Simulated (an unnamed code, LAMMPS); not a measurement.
**Liquid Li2CO3 at 1100 K (114 atoms): a short ab initio trajectory**

Wanted: a short trajectory of liquid Li2CO3 at 1100 K (114 atoms) with its pair distributions.

Method: Kohn-Sham DFT, r2SCAN, PAW (set soft_2), plane waves, in the unnamed code.

## Step 1: Starting point

The cell holds 114 atoms: 19 C, 57 O and 38 Li. Cell: a = 10.916 Å, b = 10.916 Å, c = 10.916 Å, α = 90.0°, β = 90.0°, γ = 90.0°. 38 Li+, 19 CO3 2- placed at random, at 1.79 g/cm³; overlaps pushed apart, then 10 ps at 1500 K with harmonic planar carbonate ions with charges +1 on C and -1 on O; Joung-Cheatham ions (J. Phys. Chem. B 112, 9020 (2008)); charges of ions scaled by 0.8. Snapshot after 20 ps at 1100 K and fixed volume.

Limits known from the start: The starting topology of bonds comes from the classical model. The Brillouin zone is sampled at Γ only, in a cell whose shortest periodic width is 11 Å.

## Step 2: Single point at the start

A single point comes first, to see the forces before anything moves.

The input, input.yaml:

```yaml
crystal:
  lattice:
    - [10.9164, 0.0, 0.0]
    - [0.0, 10.9164, 0.0]
    - [0.0, 0.0, 10.9164]
  atoms:
    - { symbol: C, position: [0.89497, 0.72218, 0.837] }
    - { symbol: O, position: [0.95071, 0.68244, 0.74195] }
    - { symbol: O, position: [0.85196, 0.81765, 0.83497] }
    - { symbol: O, position: [0.83931, 0.65342, 0.90593] }
    [... 104 atom lines left out ...]
    - { symbol: Li, position: [0.02514, 0.53591, 0.36362] }
    - { symbol: Li, position: [0.69274, 0.36421, 0.37445] }
    - { symbol: Li, position: [0.36018, 0.81988, 0.56853] }
    - { symbol: Li, position: [0.60477, 0.34859, 0.06734] }
    - { symbol: Li, position: [0.10186, 0.30972, 0.59143] }
    - { symbol: Li, position: [0.621, 0.4382, 0.6317] }
kpoints:
  mp_grid: { grid: [1, 1, 1] }
hamiltonian:
  xc: r2scan
scf:
  occupations: { method: fermi_dirac, width: 0.025 }
output:
  forces: true
  stress: true
```

Launch:

```
> dft run input.yaml --threads 4 --pin off --max-ram 8192MiB --backend cpu --events-out ev --progress --plain --runs-dir out
```

It took 44 s on 4 threads of Arm Neoverse V1, shared host; peak memory 3.3 GiB; 2.9 min of CPU time.

The run gave:

```
free energy            : -45028.9838 eV
free energy per atom   : -394.9911 eV/atom
SCF cycles             : 11
pressure               : 4.895 GPa
r.m.s. force component : 2.512 eV/Å
longest force          : 14.35 eV/Å
Fermi energy           : 3.376 eV
```

The r.m.s. force component of 2.5 eV/Å and the pressure of 4.9 GPa set the starting point.

Neighbours are counted within 2.58 Å (O-Li), 1.73 Å (O-C).

Length of the force by element and coordination:

```tsv
element	coordination	atoms	mean length of the force (eV/Å)	spread	least	most
C	all	19	5.25	2.45	1.70	9.41
Li	all	38	0.793	0.372	0.169	1.49
Li	2	2	0.503	0.064	0.439	0.567
Li	3	5	0.470	0.200	0.169	0.714
Li	4	14	0.862	0.354	0.410	1.49
Li	5	17	0.866	0.380	0.213	1.42
O	all	57	4.25	2.85	0.958	14.3
O	2	2	4.21	1.53	2.67	5.74
O	3	15	4.23	3.21	1.02	14.3
O	4	32	4.14	2.79	0.958	12.1
O	5	8	4.75	2.53	1.59	10.2
```

## Step 3: Dynamics started at 1100 K

Without a thermostat the total energy must stay constant, which tests forces and time step. The time step is 1.0 fs.

Edit input.yaml of step 2 so:

```diff
@@ -16 +16,8 @@
   stress: true
+md:
+  timestep: 1.0
+  n_steps: 100
+  ensemble: nve
+  temperature: 1100
+  initial_velocities: maxwell_boltzmann
+  seed: 83
```

Run time: 45 min. Hardware: 4 threads; peak memory 3.3 GiB.

The program notes that the SCF threshold is loose for the stress and it switched symmetry off.

Rows from the run:

```tsv
time (fs)	T (K)	potential (meV/atom)	conserved (meV/atom)
0.0	1100	0.0	0.00
7.0	1667	-73.3	-0.61
13.0	1368	-34.6	-0.33
20.0	1245	-18.8	-0.17
27.0	1764	-85.9	-0.81
33.0	1529	-55.4	-0.40
40.0	1398	-38.5	-0.33
47.0	1345	-31.7	-0.37
53.0	1401	-39.0	-0.40
60.0	1378	-35.9	-0.37
67.0	1591	-63.4	-0.44
73.0	1505	-52.3	-0.41
80.0	1212	-14.5	-0.20
87.0	1685	-75.6	-0.65
93.0	1344	-31.6	-0.30
100.0	1447	-45.1	-0.59
```

Mean square displacement from the first frame to the last: C 0.23 Å², O 0.55 Å², Li 0.56 Å².

The mean square displacement by time lag:

```tsv
time lag (fs)	C (Å²)	Li (Å²)	O (Å²)
1.0	3.8e-4	4.1e-4	2.3e-4
3.0	0.00336	0.00370	0.00207
5.0	0.00895	0.0102	0.00562
7.0	0.0165	0.0199	0.0106
11.0	0.0336	0.0478	0.0236
13.0	0.0415	0.0655	0.0309
15.0	0.0480	0.0854	0.0383
17.0	0.0526	0.107	0.0456
19.0	0.0555	0.130	0.0527
21.0	0.0568	0.155	0.0596
23.0	0.0569	0.180	0.0666
27.0	0.0557	0.232	0.0812
29.0	0.0551	0.258	0.0892
31.0	0.0547	0.283	0.0980
33.0	0.0547	0.308	0.107
35.0	0.0552	0.331	0.118
37.0	0.0563	0.354	0.129
39.0	0.0585	0.374	0.141
43.0	0.0671	0.411	0.166
45.0	0.0741	0.426	0.179
47.0	0.0830	0.440	0.192
50.0	0.0989	0.457	0.211
```

Over the second half of 100 fs the temperature averages 1431 K with swings of 151 K r.m.s. The conserved energy stays within 0.83 meV/atom. From first frame to last Li has the largest mean square displacement, 0.56 Å² at the end; the farthest move is 1.54 Å. The mean temperature of 1431 K lies well off the 1100 K of the input: without a thermostat, the energy that the start releases heats the cell. The count of bonds goes from 217 in the first frame to 207 in the last, by one set of cutoffs: 40 pairs passed out of them and 30 came within. The run spans 0.10 ps, too short for its means to be equilibrium values.

## Step 4: Local order late in the run

The g(r) is a mean over the second half; what follows it is taken at the last frame.

Bonds before and after, by the cutoffs listed below:

```tsv
pair	bonds before	bonds after	mean before (Å)	mean after (Å)	spread before (Å)	spread after (Å)
O-Li	160	150	2.154	2.075	0.195	0.250
O-C	57	57	1.265	1.284	0.051	0.048
```

Density 1.79 g/cm³, 11.41 Å³ an atom.

Mean of 14 frames. Pair distribution functions g(r), in bins of 0.2 Å:

```tsv
r (Å)	total	O-O	O-Li	O-C	Li-Li	Li-C	C-C
1.10	0.08	0.00	0.00	0.47	0.00	0.00	0.00
1.30	2.47	0.00	0.00	14.85	0.00	0.00	0.00
1.50	0.16	0.00	0.03	0.90	0.00	0.00	0.00
1.70	0.40	0.00	1.21	0.00	0.00	0.00	0.00
1.90	1.00	0.01	2.96	0.00	0.00	0.04	0.00
2.10	1.18	1.37	2.37	0.00	0.06	0.36	0.00
2.30	1.14	2.09	1.25	0.00	0.37	1.43	0.00
2.50	0.63	0.26	0.82	0.01	0.85	1.80	0.00
2.70	0.74	0.47	0.56	0.06	1.24	2.56	0.05
2.90	1.00	1.10	0.66	0.23	1.33	2.81	0.12
3.10	1.04	1.20	0.81	0.59	1.37	1.95	0.17
3.30	0.95	1.21	0.81	0.83	1.22	0.82	0.22
3.50	1.08	1.04	1.03	1.27	1.25	0.86	0.87
3.70	1.07	1.15	1.21	1.20	0.89	0.49	0.86
3.90	1.06	1.01	1.16	1.59	0.77	0.46	0.85
4.10	1.08	0.85	1.10	1.76	0.98	0.65	1.26
4.30	1.04	0.89	1.03	1.25	1.04	0.73	2.20
4.50	0.96	0.97	0.91	1.11	0.81	0.72	2.01
4.70	0.97	1.00	0.96	1.04	0.83	0.81	1.75
4.90	1.01	1.21	0.92	0.86	1.06	0.85	1.66
5.10	1.06	1.23	0.90	0.95	1.14	1.12	1.57
5.30	0.98	0.99	0.91	0.90	1.08	1.13	1.12
```

Bonds by pair of elements; cutoffs follow the first minimum of g(r), held within bounds set by covalent radii, and pairs that aren't listed don't count as bonded:

```tsv
pair A-B	cutoff (Å)	bonds	mean length (Å)	spread (Å)	shortest (Å)	B about A	A about B
O-Li	2.58	150	2.08	0.25	1.60	2.63	3.95
O-C	1.73	57	1.28	0.048	1.20	1	3
```

How many atoms have how many bonded neighbours:

```tsv
element	mean	2	3	4	5	6
C	3	0	19	0	0	0
Li	3.95	2	6	23	6	1
O	3.63	3	21	27	6	0
```

Bond angles, per cent of each kind in bins of 5°:

```tsv
angle (°)	O-Li-O	C-O-Li	Li-O-Li	O-C-O
50–55	1.7	0.0	0.0	0.0
55–60	2.1	0.0	1.5	0.0
60–65	4.7	0.7	0.7	0.0
65–70	1.3	2.0	2.2	0.0
70–75	3.0	5.3	3.6	0.0
75–80	1.7	5.3	5.1	0.0
80–85	6.0	5.3	5.1	0.0
85–90	4.7	6.7	11.6	0.0
90–95	9.4	3.3	9.4	0.0
95–100	6.9	6.0	11.6	0.0
100–105	7.3	6.0	7.2	0.0
105–110	8.6	8.0	8.0	3.5
110–115	7.3	6.0	4.3	21.1
115–120	5.1	5.3	7.2	33.3
120–125	3.9	5.3	2.9	24.6
125–130	8.2	10.0	2.9	15.8
130–135	2.6	4.7	2.2	1.8
135–140	3.9	3.3	5.1	0.0
140–145	3.0	5.3	3.6	0.0
145–150	3.4	3.3	0.7	0.0
150–155	1.3	4.0	1.5	0.0
155–160	1.7	1.3	2.2	0.0
160–165	1.3	1.3	0.7	0.0
165–170	0.0	0.0	0.7	0.0
170–175	0.9	1.3	0.0	0.0
```

Bond angles (no mean is given where the spread exceeds 20°):

```tsv
angle	count	mean (°)	spread (°)
O-Li-O	233	-	-
C-O-Li	150	-	-
Li-O-Li	138	-	-
O-C-O	57	119	5.4
```

Bond length by coordination (bonds to H left out):

```tsv
element	coordination	atoms	mean bond length (Å)
Li	2	2	2.12
Li	3	6	1.99
Li	4	23	2.07
Li	5	6	2.12
Li	6	1	2.14
O	2	3	1.57
O	3	21	1.79
O	4	27	1.87
O	5	6	2.00
```

First main peaks of g(r), for some of the pairs, lie near 2.2 Å (O-O), 1.9 Å (O-Li), 1.3 Å (O-C) and 2.8 Å (Li-C). By these cutoffs all C atoms have 3, 61 % of Li atoms have 4 and 47 % of O atoms have 4 bonded neighbours.

## Step 5: Single point at the last frame

The last frame is solved once more, with the analyses that the dynamics left out.

The input, input.yaml:

```yaml
crystal:
  lattice:
    - [10.9164, 0.0, 0.0]
    - [0.0, 10.9164, 0.0]
    - [0.0, 0.0, 10.9164]
  atoms:
    - { symbol: C, position: [0.87907, 0.73838, 0.8798] }
    - { symbol: O, position: [0.94501, 0.70504, 0.78136] }
    - { symbol: O, position: [0.91381, 0.82726, 0.93603] }
    - { symbol: O, position: [0.81241, 0.66951, 0.93875] }
    [... 104 atom lines left out ...]
    - { symbol: Li, position: [0.05393, 0.55105, 0.42884] }
    - { symbol: Li, position: [0.64759, 0.32568, 0.41504] }
    - { symbol: Li, position: [0.41669, 0.7635, 0.54089] }
    - { symbol: Li, position: [0.62434, 0.36188, 0.11022] }
    - { symbol: Li, position: [0.1413, 0.30962, 0.60299] }
    - { symbol: Li, position: [0.61433, 0.41985, 0.66011] }
kpoints:
  mp_grid: { grid: [1, 1, 1] }
hamiltonian:
  xc: r2scan
scf:
  occupations: { method: fermi_dirac, width: 0.025 }
output:
  forces: true
  stress: true
  populations: true
  dos:
    method: { smearing: { sigma: 0.15 } }
    de: 0.1
    projected: { site_lists: { C: [C], Li: [Li], O: [O] } }
  eigenvalues: true
  write_density: true
  write_potential: true
  volumetric_format: npy
```

The job ended after 57 s (4 threads; peak memory 3.3 GiB).

The program notes that the exchange-correlation potential is rough where the density is thin.

The run gave:

| Quantity | Value |
| --- | --- |
| free energy | -45034.1213 eV |
| free energy per atom | -395.0362 eV/atom |
| SCF cycles | 11 |
| pressure | 2.933 GPa |
| r.m.s. force component | 1.74 eV/Å |
| longest force | 8.453 eV/Å |
| Fermi energy | 3.189 eV |
| gap (highest filled to lowest empty level) | 2.359 eV |
| spilling of the projection | 0.009799 |

Neighbours are counted within 2.58 Å (O-Li), 1.73 Å (O-C), the cutoffs taken from the dynamics.

Length of the force by element and coordination:

```tsv
element	coordination	atoms	mean length of the force (eV/Å)	spread	least	most
C	all	19	4.06	2.25	0.958	8.45
Li	all	38	1.14	0.688	0.371	3.16
Li	2	2	0.669	0.252	0.417	0.920
Li	3	6	0.976	0.355	0.476	1.56
Li	4	23	1.25	0.793	0.371	3.16
Li	5	6	0.852	0.150	0.647	1.13
Li	6	1	2.21	0	2.21	2.21
O	all	57	2.77	1.47	0.114	7.19
O	2	3	2.83	1.77	0.328	4.08
O	3	21	2.84	1.21	0.114	6.04
O	4	27	2.90	1.65	1.07	7.19
O	5	6	1.91	0.872	0.691	3.35
```

Löwdin charges by element and coordination (they lack the spilled electrons, 0.046 e an atom on average):

```tsv
element	coordination	atoms	mean charge (e)	spread	least	most
C	all	19	0.698	0.0289	0.634	0.740
Li	all	38	0.789	0.0169	0.763	0.827
Li	2	2	0.812	0.0116	0.801	0.824
Li	3	6	0.808	0.0151	0.785	0.827
Li	4	23	0.786	0.0133	0.763	0.810
Li	5	6	0.778	0.01	0.765	0.795
Li	6	1	0.770	0	0.770	0.770
O	all	57	-0.667	0.0576	-0.806	-0.557
O	2	3	-0.576	0.0137	-0.591	-0.557
O	3	21	-0.634	0.0488	-0.747	-0.564
O	4	27	-0.695	0.0443	-0.806	-0.613
O	5	6	-0.704	0.0371	-0.752	-0.651
```

States in the cell by windows of 1 eV, zero at the Fermi level; the larger projections on atomic orbitals stand beside the total:

```tsv
from (eV)	to (eV)	total	O p	C p	Li s	O s
-18	-12	0.0	0.0	0.0	0.0	0.0
-12	-11	2.5	1.4	0.0	0.1	0.6
-11	-10	16.9	9.7	0.3	0.8	4.2
-10	-9	23.1	13.7	1.5	0.8	5.1
-9	-8	55.3	35.9	11.1	1.1	6.1
-8	-7	43.5	28.0	10.2	0.6	4.1
-7	-6	10.7	6.8	2.9	0.1	0.8
-6	-5	8.6	8.0	0.0	0.3	0.0
-5	-4	51.4	48.8	0.3	1.4	0.2
-4	-3	68.3	65.9	0.2	0.9	0.3
-3	-2	44.5	43.4	0.1	0.3	0.1
-2	-1	17.1	16.7	0.0	0.1	0.0
-1	0	0.2	0.1	0.0	0.0	0.0
0	1	0.1	0.0	0.0	0.0	0.0
1	2	2.3	0.8	0.7	0.3	0.1
2	3	7.5	2.2	2.2	1.8	0.3
3	4	14.3	2.8	3.0	5.3	0.7
4	5	25.8	6.8	8.5	5.5	0.8
```

Between -26 and -18 eV lie 111 more states.

The stored curve holds about 453 of the 532 electrons; the rest, give or take the few that broadening carries across the Fermi level, lie in deeper levels below its range.

The levels nearest the highest filled one (over half full), pooled over k-points and spins:

```tsv
level less the highest filled one (eV)	occupation
-0.484	2
-0.377	2
-0.333	2
-0.211	2
-0.199	2
0	2
2.36	0
3.26	0
3.55	0
3.75	0
4.02	0
4.37	0
```

Mean Löwdin charges: C +0.70, Li +0.79, O -0.67 e (they miss 0.98 % of the electrons, so they add up to more than the cell's charge).

## Step 6: Results

```json
{
 "mean temperature, second half": "1431 K",
 "temperature swing, second half": "151 K",
 "mean pressure, second half": "1.229 GPa",
 "slope of the conserved energy against time, by least squares": "-0.1197 meV/atom/ps",
 "free energy per atom": "-395.0362 eV/atom",
 "pressure": "2.933 GPa",
 "r.m.s. force component": "1.74 eV/Å",
 "gap (highest filled to lowest empty level)": "2.359 eV",
 "wall time of the 3 DFT runs": "47 min"
}
```

In words: Over the second half of 100 fs the temperature averages 1431 K with swings of 151 K r.m.s. The conserved energy stays within 0.83 meV/atom. The mean temperature of 1431 K lies well off the 1100 K of the input: without a thermostat, the energy that the start releases heats the cell. The count of bonds goes from 217 in the first frame to 207 in the last, by one set of cutoffs: 40 pairs passed out of them and 30 came within. The run spans 0.10 ps, too short for its means to be equilibrium values. By these cutoffs all C atoms have 3, 61 % of Li atoms have 4 and 47 % of O atoms have 4 bonded neighbours. Between filled and empty levels lie 2.36 eV (at Γ alone); a semilocal functional tends to put such gaps too low. In a disordered cell it changes from sample to sample and from frame to frame.

Caveats: The network of bonds at the start is that of the classical potential that made the cell; in DFT 40 of its 217 bonded pairs passed out of the cutoffs and 30 came within them. The stress is far from hydrostatic: its diagonal is 2.0, 1.8, 5.0 GPa, compression counted positive. The pressure of 2.9 GPa is that of one thermal frame at a volume set beforehand, without the kinetic term.

[Logs are printed without paths, hosts, clocks, repeated set-up lines and the standing remarks that a program may print on its own settings, such as how far it seeks lower states.]

[Hosts, paths, dates, database ids (printed as entryN), source tags and the programs' standing remarks are cut or masked in the printed files.]
